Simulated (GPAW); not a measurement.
Two runs on ZrSe2 (P-3m1).

The database entry behind the starting cell differs from later determinations by our own check (c about 0.8 % long), so it need not match the best structure at ambient conditions.

```xyz
3
Lattice="3.7980 0.0000 0.0000 -1.8990 3.2892 0.0000 0.0000 0.0000 6.1920" Properties=species:S:1:pos:R:3 pbc="T T T"
Zr    0.0000    0.0000    0.0000
Se    0.0000    2.1928    1.5480
Se    1.8990    1.0964    4.6440
```

The cell and positions come from the Crystallography Open Database and are kept as given unless a step says otherwise.

The first (GPAW, G0W0 on LDA, PAW, 3×3×2 mesh, 175 bands, screening to 100 eV, Godby-Needs plasmon pole) moved the gap on the mesh from 0.52 eV to 1.38 eV.

Q: What gap does the second give (GPAW, G0W0 on LDA, PAW, 3×3×2 mesh, 175 bands, screening to 100 eV, full frequency, Hilbert transform)?

1.41 eV, that is +0.04 eV from the first. These two treatments agree here; that need not hold for other pole counts or grids.

These stock PAW sets were not made for GW; the filled d or f shell of Se lies in the frozen core, which bears on start and correction.

In the G0W0 run levels were corrected at 2 k points alone, so a gap called «on the mesh» is the least over those, and an edge elsewhere would be missed.

Wall times in the study that this comes from, which may hold more runs than are used here (GPAW, LDA, ZrSe2, 3 atoms, k-mesh 3×3×2, cutoff 450 eV), all on 4 MPI ranks of Intel Xeon 6975P-C (Granite Rapids), shared host:

| run | bands | screening cutoff | frequencies | wall time |
| --- | --- | --- | --- | --- |
| states at fixed density | 185 | – | – | 7.4 s |
| G0W0 | 175 | 100 eV | plasmon pole | 13 s |
| G0W0 | 175 | 100 eV | full frequency | 37 s |

Each time is that of one step. Some steps read the files of earlier runs, which need not all be listed here.

[Paths, hosts, dates, memory and timing lines, banners, echoed tables and standing remarks are left out of the program output.]

[Logs are printed without paths, hosts, clocks, repeated set-up lines and the standing remarks that a program may print on its own settings, such as how far it seeks lower states.]

[Runs of the session that timed out or met a known fault of the program may be left out.]

[Hosts, paths, dates, database ids (printed as entryN), source tags and the programs' standing remarks are cut or masked in the printed files.]
